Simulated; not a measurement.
# How GaAs absorbs and reflects light

Aim: the dielectric function of GaAs, and the optical constants that follow from it.

Main program and level: unnamed code; DFT, PBE, plane-wave PAW, default files, scalar-relativistic, independent-particle optical response without local fields.

The experiments to compare with:

“Evidence of valence band perturbations in GaAsN/GaAs(001): A combined variable-angle spectroscopic ellipsometry and modulated photoreflectance investigation” (2008, arxiv:0805.2212) reports for GaAs, zincblende, by modulated photoreflectance, low-field lineshape fit (semi-insulating GaAs(001) reference substrate, 300 K): band gap (direct gap E0 at Gamma from PR) 1.418 ± 0.005 eV.

Report form: the programs' logs are mostly left out.

### Step 1. The starting structure

The structure is cubic, space group F-43m (No. 216). The conventional cell has a = 5.654 Å, b = 5.654 Å, c = 5.654 Å, α = 90.00°, β = 90.00°, γ = 90.00°. As has 4 Ga at 2.45 Å nearest. Nearest to Ga lie 4 As at 2.45 Å. Farther neighbours are not listed.

Coordinates:

```cif
data_structure
_symmetry_space_group_name_H-M 'F-43m'
_symmetry_Int_Tables_number 216
_cell_length_a 5.6537
_cell_length_b 5.6537
_cell_length_c 5.6537
_cell_angle_alpha 90.000
_cell_angle_beta 90.000
_cell_angle_gamma 90.000
_cell_volume 180.72
loop_
_atom_site_label
_atom_site_type_symbol
_atom_site_symmetry_multiplicity
_atom_site_Wyckoff_symbol
_atom_site_fract_x
_atom_site_fract_y
_atom_site_fract_z
_atom_site_occupancy
As1 As 4 c 0.25000 0.25000 0.25000 1
Ga1 Ga 4 a 0.00000 0.00000 0.00000 1
```

### Step 2. Ground state and bands

First the ground state: is it a metal or has it a gap?

This step: DFT, PBE, plane-wave PAW, default files, scalar-relativistic, ground state.

input.yaml reads:

```yaml
crystal:
  lattice:
    - [0.0, 2.82685, 2.82685]
    - [2.82685, 0.0, 2.82685]
    - [2.82685, 2.82685, 0.0]
  atoms:
    - { symbol: As, position: [0.75, 0.75, 0.75] }
    - { symbol: Ga, position: [0.0, 0.0, 0.0] }
kpoints:
  mp_grid: { grid: [7, 7, 7] }
  band_path:
    path:
      - [[0.0, 0.0, 0.0], [0.5, 0.0, 0.5], [0.5, 0.25, 0.75], [0.375, 0.375, 0.75], [0.0, 0.0, 0.0], [0.5, 0.5, 0.5], [0.625, 0.25, 0.625], [0.5, 0.25, 0.75], [0.5, 0.5, 0.5], [0.375, 0.375, 0.75]]
      - [[0.625, 0.25, 0.625], [0.5, 0.0, 0.5]]
    npoints: 6
scf:
  occupations: { method: fermi_dirac, width: 0.05 }
  n_extra_bands: 6
hamiltonian:
  xc: pbe
  pseudopotentials: { kind: paw }
output:
  forces: true
  stress: true
  populations: true
  write_bands: true
  write_density: true
  write_potential: true
  elf: true
  volumetric_format: npy
```

The run is started by

```
$ dft run input.yaml --threads 4 --pin off --max-ram 8192MiB --backend cpu --events-out ev --progress --plain --runs-dir out
```

Run time: 2.3 s. Hardware: 4 threads of Intel Xeon Platinum 8488C (Sapphire Rapids), shared host; peak memory 0.41 GiB.

Numbers from this step:

| Property | Result |
| --- | --- |
| free energy | -8639.8282 eV |
| Fermi energy | 8.472 eV |
| gap by band count | 0.5149 eV |
| electrons | 28 |
| symmetry operations | 24 |
| pressure | 3.262 GPa |
| volume | 45.18 Å³ |
| gap on the path | 0.5149 eV |
| least direct gap on the path | 0.5149 eV |

There is a gap, 0.51 eV on the path, so no carriers' term is needed. The cell is left with a pressure of 3.3 GPa, as it stands unrelaxed at this level.

The electronic bands at the labelled points (eV, zero at the Fermi level; v1 is the highest filled band, c1 the lowest empty one):

```
    point      v4     v3     v2     v1    c1    c2    c3    c4
        Γ  -13.01  -0.28  -0.28  -0.28  0.23  3.45  3.45  3.45
  halfway  -12.09  -4.37  -1.97  -1.97  1.70  2.98  6.33  6.33
        X  -10.51  -7.10  -2.96  -2.96  1.18  1.38  9.89  9.89
  halfway  -10.48  -7.01  -3.42  -3.33  2.28  2.48  7.86  8.07
        W  -10.45  -6.91  -3.82  -3.62  4.34  4.44  5.13  5.76
  halfway  -10.51  -6.91  -4.04  -3.06  2.67  4.42  6.36  6.76
        K  -10.55  -6.91  -4.14  -2.54  1.68  4.35  7.67  7.78
  halfway  -12.00  -4.84  -2.73  -0.96  2.40  4.48  4.53  5.36
        Γ  -13.01  -0.28  -0.28  -0.28  0.23  3.45  3.45  3.45
  halfway  -12.32  -4.42  -0.96  -0.96  1.17  4.32  4.32  5.67
        L  -11.25  -6.92  -1.43  -1.43  0.72  4.36  4.36  7.47
  halfway  -10.99  -6.79  -3.29  -1.91  2.10  4.40  5.58  7.29
        U  -10.55  -6.91  -4.14  -2.54  1.68  4.35  7.67  7.78
  halfway  -10.51  -6.91  -4.04  -3.06  2.67  4.42  6.36  6.76
        W  -10.45  -6.91  -3.82  -3.62  4.34  4.44  5.13  5.76
  halfway  -10.91  -6.77  -3.51  -2.22  2.74  3.89  6.06  7.41
        L  -11.25  -6.92  -1.43  -1.43  0.72  4.36  4.36  7.47
  halfway  -10.99  -6.79  -3.29  -1.91  2.10  4.40  5.58  7.29
        K  -10.55  -6.91  -4.14  -2.54  1.68  4.35  7.67  7.78
jump to U  -10.55  -6.91  -4.14  -2.54  1.68  4.35  7.67  7.78
  halfway  -10.50  -7.05  -3.48  -2.85  1.37  2.29  8.92  9.13
        X  -10.51  -7.10  -2.96  -2.96  1.18  1.38  9.89  9.89
```

Electrostatic potential energy in the ac plane of a cell with a along [110], b along [-110] and c along [001] of the cube at fractional y = 0.000, with atoms of As and Ga within 0.2 Å of it. With pseudopotentials it is smooth inside the atoms' cores, unlike the true potential.

Ten even steps from '_' (-15 eV) to '@' (12 eV), each cell a mean:
```
____--##@@@@@@%%++________--##@@@@@@%%++____
__::**%%@@@@@@@@##--..__::**%%@@@@@@@@##--..
++##%%@@@@@@@@@@%%##**++##%%@@@@@@@@@@%%##**
%%@@@@@@@@@@@@@@@@@@%%%%@@@@@@@@@@@@@@@@@@%%
@@@@@@@@@@@@@@@@@@@@@@@@@@@@@@@@@@@@@@@@@@@@
@@@@@@@@@@@@@@@@@@@@@@@@@@@@@@@@@@@@@@@@@@@@
@@@@@@@@@@@@@@@@@@@@@@@@@@@@@@@@@@@@@@@@@@@@
@@@@@@@@%%%%%%@@@@@@@@@@@@@@@@%%%%%%@@@@@@@@
@@@@@@%%++====##%%@@@@@@@@@@%%++====##%%@@@@
@@@@%%==::++==--##@@@@@@@@%%==::++==--##@@@@
@@@@##::##@@@@--++%%@@@@@@##::##@@@@--++%%@@
%%%%##::##@@@@--++%%%%%%%%##::##@@@@--++%%%%
--==**==--++==--****----==**==--++==--****--
____==**++====****::______==**++====****::__
____::##%%%%%%%%++________::##%%%%%%%%++____
```

Valence density in the ac plane of a cell with a along [110], b along [-110] and c along [001] of the cube at fractional y = 0.000, with atoms of As and Ga within 0.2 Å of it. It is the smooth field of the valence electrons, not physical close to the nuclei.

Ten steps, logarithmic in the rise over the least value, from '0' (0 e/Å³) to '9' (34 e/Å³), each cell a mean:
```
8520000013785200000137
4210000001342100000013
1100000000111000000001
0000000000000000000000
0000000000000000000000
0000000000000000000000
0000000000000000000000
0000000000000000000000
0001121100000011211000
0001354210000013542100
0012698410000126984100
0113698421001136984210
2112455211221124552112
6321122112563211221125
9621111114896211111148
```

### Step 3. Spectrum

The spectrum is a sum over vertical transitions between filled and empty bands at the fixed density, so many empty bands are needed.

This step: DFT, PBE, plane-wave PAW, default files, scalar-relativistic, independent-particle optical response without local fields.

input.yaml, the sections that differ from step 2:

```yaml
kpoints:
  mp_grid: { grid: [7, 7, 7] }
scf:
  occupations: { method: fixed }
output:
  optics:
    e_range: [0, 20]
    de: 0.05
    sigma: 0.1
    nscf_kmesh: { grid: [8, 8, 8] }
    bands: { spectra_wanted_up_to: 20 }
# crystal, hamiltonian: as in step 2
```

It took 5.6 s on 4 threads; peak memory 0.7 GiB; 20 s of CPU time.

Numbers from this step:

- electronic dielectric constant ε∞, mean over x, y and z (by symmetry where fewer were run): 14.19
- absorption onset, first axis (α over 10⁴ cm⁻¹, or the direct gap if that lies higher): 0.6994 eV
- main peak of Im epsilon, first axis: 4.241 eV
- centre of weight of the strongest loss peak in the window: 15.76 eV
- photocurrent from vertical transitions in a film 500 nm thick on a perfect mirror (two passes), AM1.5G, no front reflection, all carriers collected: 58.74 mA/cm²
- least direct gap on the mesh: 0.5148 eV
- bands summed: 38
- spectra valid up to: 31.21 eV
- program's estimate of the k-sum error in Im epsilon: 0.48 %
- electrons in the f-sum: 10.37

The Im ε, any direction has structure finer than the step of the table below, so its rows give means over 0.5 eV, whole bins alone (the curve runs from 0 to 20 eV). Peaks (eV: height): 2.25: 17.1, 4.25: 38.5.

Im ε, any direction against photon energy; means over each step:

photon energy (eV), Im ε, any direction and a bar:
```
      0.5        0.5 
      1.0        1.6 ##
      1.5        2.4 ###
      2.0        8.1 ##########
      2.5       14.8 ##################
      3.0       11.3 #############
      3.5       11.8 ##############
      4.0       25.0 ##############################
      4.5       22.1 ##########################
      5.0       11.7 ##############
      5.5       10.1 ############
      6.0        8.3 ##########
      6.5        5.4 ######
      7.0        3.9 ####
      7.5        2.9 ###
      8.0        2.4 ###
      8.5        2.3 ###
      9.0        1.9 ##
      9.5        1.5 ##
     10.0        1.2 #
     10.5        1.0 #
     11.0        0.9 #
     11.5        0.7 #
     12.0        0.6 
     12.5        0.5 
     13.0        0.4 
     13.5        0.4 
     14.0        0.4 
     14.5        0.3 
     15.0        0.3 
     15.5        0.3 
     16.0        0.2 
     16.5        0.2 
     17.0        0.3 
     17.5        0.2 
     18.0        0.2 
     18.5        0.2 
     19.0        0.3 
     19.5        0.2
```

Re ε, any direction against photon energy:

```
photon energy (eV)  Re ε, any direction
               0.0                 14.2
               0.5                 15.1
               1.0                 15.3
               1.5                 16.9
               2.0                 23.1
               2.5                 12.0
               3.0                 10.2
               3.5                 14.0
               4.0                 15.0
               4.5                -9.89
               5.0                -5.88
               5.5                -3.13
               6.0                -6.68
               6.5                -5.58
               7.0                -4.70
               7.5                -3.78
               8.0                -3.03
               8.5                -2.23
               9.0                -2.50
               9.5                -2.11
              10.0                -1.79
              10.5                -1.52
              11.0                -1.35
              11.5                -1.14
              12.0               -0.877
              12.5               -0.709
              13.0               -0.509
              13.5               -0.419
              14.0               -0.313
              14.5               -0.207
              15.0              -0.0829
              15.5             -0.00323
              16.0               0.0757
              16.5                0.163
              17.0                0.228
              17.5                0.214
              18.0                0.309
              18.5                0.361
              19.0                0.435
              19.5                0.379
              20.0                0.454
```

The refractive index n and extinction k by photon energy:

```
photon energy (eV)      n      k
                 0   3.77      0
                 1   3.92  0.204
                 2   4.85  0.601
                 3   3.56   1.57
                 4   4.58   2.44
                 5   1.93   3.10
                 6   1.35   2.92
                 7  0.830   2.32
                 8  0.632   1.85
                 9  0.564   1.68
                10  0.422   1.40
                11  0.358   1.22
                12  0.283  0.978
                13  0.291  0.770
                14  0.284  0.627
                15  0.309  0.423
                16  0.407  0.299
                17  0.534  0.239
                18  0.583  0.175
                19  0.688  0.196
                20  0.690  0.149
```

Loss function −Im 1/ε at q → 0, any direction against energy loss; read off at these points:

```
energy loss (eV)  loss function −Im 1/ε at q → 0, any direction
            0.00                                              0
            0.50                                        0.00128
            1.00                                        0.00675
            1.50                                        0.00807
            2.00                                         0.0102
            2.50                                         0.0407
            3.00                                         0.0486
            3.50                                         0.0346
            4.00                                         0.0309
            4.50                                         0.0409
            5.00                                         0.0673
            5.50                                         0.0972
            6.00                                         0.0739
            6.50                                         0.0896
            7.00                                          0.104
            7.50                                          0.128
            8.00                                          0.160
            8.50                                          0.224
            9.00                                          0.192
            9.50                                          0.222
           10.00                                          0.257
           10.50                                          0.306
           11.00                                          0.336
           11.50                                          0.384
           12.00                                          0.515
           12.50                                          0.655
           13.00                                          0.975
           13.50                                           1.19
           14.00                                           1.58
           14.50                                           2.25
           15.00                                           3.47
           15.50                                           3.75
           15.65                                           3.92
           16.00                                           3.74
           16.50                                           2.87
           17.00                                           2.18
           17.50                                           2.33
           18.00                                           1.48
           18.50                                           1.12
           19.00                                           1.03
           19.30                                           1.28
           19.50                                           1.11
           20.00                                          0.826
```

The reflectivity at normal incidence, any direction has structure finer than the step of the table below, so its rows give means over 0.5 eV, whole bins alone (the curve runs from 0 to 20 eV). Peaks (eV: height): 2.20: 47.9, 4.35: 66.5, 6.95: 62.0, 11.65: 59.1.

The reflectivity at normal incidence, any direction by photon energy; means over each step:

photon energy (eV), reflectivity at normal incidence, any direction (%) and a bar:
```
      0.5       34.7 ###############
      1.0       35.5 ###############
      1.5       37.5 ################
      2.0       44.0 ####################
      2.5       43.6 ####################
      3.0       39.0 #################
      3.5       41.1 ##################
      4.0       52.3 ########################
      4.5       64.1 ##############################
      5.0       57.8 ###########################
      5.5       51.9 ########################
      6.0       61.1 ############################
      6.5       61.5 #############################
      7.0       62.0 #############################
      7.5       60.8 ############################
      8.0       58.2 ###########################
      8.5       52.3 ########################
      9.0       56.9 ##########################
      9.5       57.7 ###########################
     10.0       57.2 ###########################
     10.5       55.9 ##########################
     11.0       56.7 ##########################
     11.5       58.4 ###########################
     12.0       56.7 ##########################
     12.5       54.6 #########################
     13.0       49.1 ######################
     13.5       46.6 #####################
     14.0       44.4 ####################
     14.5       41.5 ###################
     15.0       34.2 ###############
     15.5       26.9 ###########
     16.0       21.2 ########
     16.5       15.3 #####
     17.0       11.8 ###
     17.5       11.8 ###
     18.0        8.4 ##
     18.5        6.3 #
     19.0        5.0 
     19.5        5.7
```

From ε follow the optical constants at some laser and lamp lines:

```
wavelength (nm)     n      k  R (%)     1/α
           1550  3.91  0.164   35.2  751 nm
           1064  3.97  0.228   35.8  371 nm
            532  4.34  1.902   46.0   22 nm
            450  3.65  1.715   40.6   21 nm
            405  3.57  1.530   38.5   21 nm
            365  3.79  1.362   38.8   21 nm
            193  1.09  2.624   61.3  5.9 nm
```

Rows near the edge hang on the gap, which this functional as a rule makes too small, and phonon-assisted absorption is left out.

In reflection the computed colour is faintly yellow-green: x = 0.319, y = 0.345, luminous reflectivity 46 %.

The f-sum over the summed bands holds 10.4 of the cell's 28 electrons outside the frozen cores, 20 of which lie in bands more than 12 eV below the Fermi level, whose transitions come at higher energies. Up to 20 eV the strength has a mean oscillator energy of 4.3 eV, close to the main peak.

### Step 4. Static response with local fields

Perturbation theory gives the static response with local fields and the functional's kernel, and it needs no empty bands.

This step: DFT, PBE, plane-wave PAW, default files, scalar-relativistic, static field response by perturbation theory with local fields.

input.yaml, the sections that differ from step 3:

```yaml
dielectric: {}
# crystal, kpoints, scf, hamiltonian: as in step 3
# output: removed
```

Wall time 11 s (4 threads); peak memory 0.71 GiB; 39 s of CPU time.

Numbers from this step:

* electronic dielectric constant ε∞, mean over x, y and z (by symmetry where fewer were run): 13.67

ε∞ with local fields:

```
13.67  0.00  0.00
 0.00 13.67  0.00
 0.00  0.00 13.67
```

Diagonal elements. Born, by row:

```
atom  Z*xx (e)  Z*yy (e)  Z*zz (e)
 As1    -2.118    -2.118    -2.118
 Ga2     2.118     2.118     2.118
```

Mean Born charges are As -2.12 and Ga +2.12, against formal valences of -3 and +3. They fall short of the ionic values, as in covalent bonds.

### Step 5. Results

- gap on the path: 0.515 eV
- least direct gap on the path: 0.515 eV
- electronic dielectric constant ε∞, mean over x, y and z (by symmetry where fewer were run) (independent particles): 14.2
- absorption onset, first axis (α over 10⁴ cm⁻¹, or the direct gap if that lies higher): 0.699 eV
- main peak of Im epsilon, first axis: 4.24 eV
- centre of weight of the strongest loss peak in the window, first axis: 15.8 eV
- photocurrent from vertical transitions in a film 500 nm thick on a perfect mirror (two passes), AM1.5G, no front reflection, all carriers collected: 58.7 mA/cm²
- electronic dielectric constant ε∞, mean over x, y and z (by symmetry where fewer were run) (static response with local fields): 13.7

In words: At this level (PBE, independent particles) GaAs has ε∞ = 14.2 (13.7 with local fields) and n = 3.91 at 1550 nm; absorption sets in near 0.7 eV, and Im ε peaks at 4.2 eV. The gap on the path is direct, 0.51 eV. The absorption coefficient passes 10⁴ cm⁻¹ at 0.70 eV, in the infrared, so it absorbs across the visible. The strongest loss structure up to 20 eV has its centre of weight at 15.8 eV; a free-electron gas of the 10.4 electrons in the f-sum would put its plasmon at 17.8 eV. Distinct maxima of Im ε, read by a parabola through the highest points, lie at 2.26 eV (17), 4.24 eV (39) and 5.71 eV (12). The f-sum over the summed bands holds 10.4 of the cell's 28 electrons outside the frozen cores, 20 of which lie in bands more than 12 eV below the Fermi level, whose transitions come at higher energies. Up to 20 eV the strength has a mean oscillator energy of 4.3 eV, close to the main peak. In reflection the computed colour is faintly yellow-green: x = 0.319, y = 0.345, luminous reflectivity 46 %. With local fields and the functional's kernel the static response is 13.7 against 14.2 for independent particles (-4 %). In the base spectrum excitons and phonon-assisted transitions are missing, and so are local fields; PBE gaps are as a rule too small, which pulls the onset down and ε∞ up. In the base run ε includes the program's bounded estimate of what the bands above those summed add.

Calculation against experiment:

```
                  quantity  measured              PBE
band gap (direct gap) (eV)     1.418  0.51 (-0.90 eV)
```

Measured values from arxiv:0805.2212 (2008).

**Verdict.** The band gap is off by -0.90 eV: a clear miss. Local and semilocal functionals usually give gaps below the measured ones. An optical gap can lie under the band gap by the exciton's binding. Zero-point and thermal motion shift the measured gap. No cell relaxation is part of this session.

[Logs are printed without paths, hosts, clocks, repeated set-up lines and the standing remarks that a program may print on its own settings, such as how far it seeks lower states.]

[Hosts, paths, dates, database ids (printed as entryN), source tags and the programs' standing remarks are cut or masked in the printed files.]
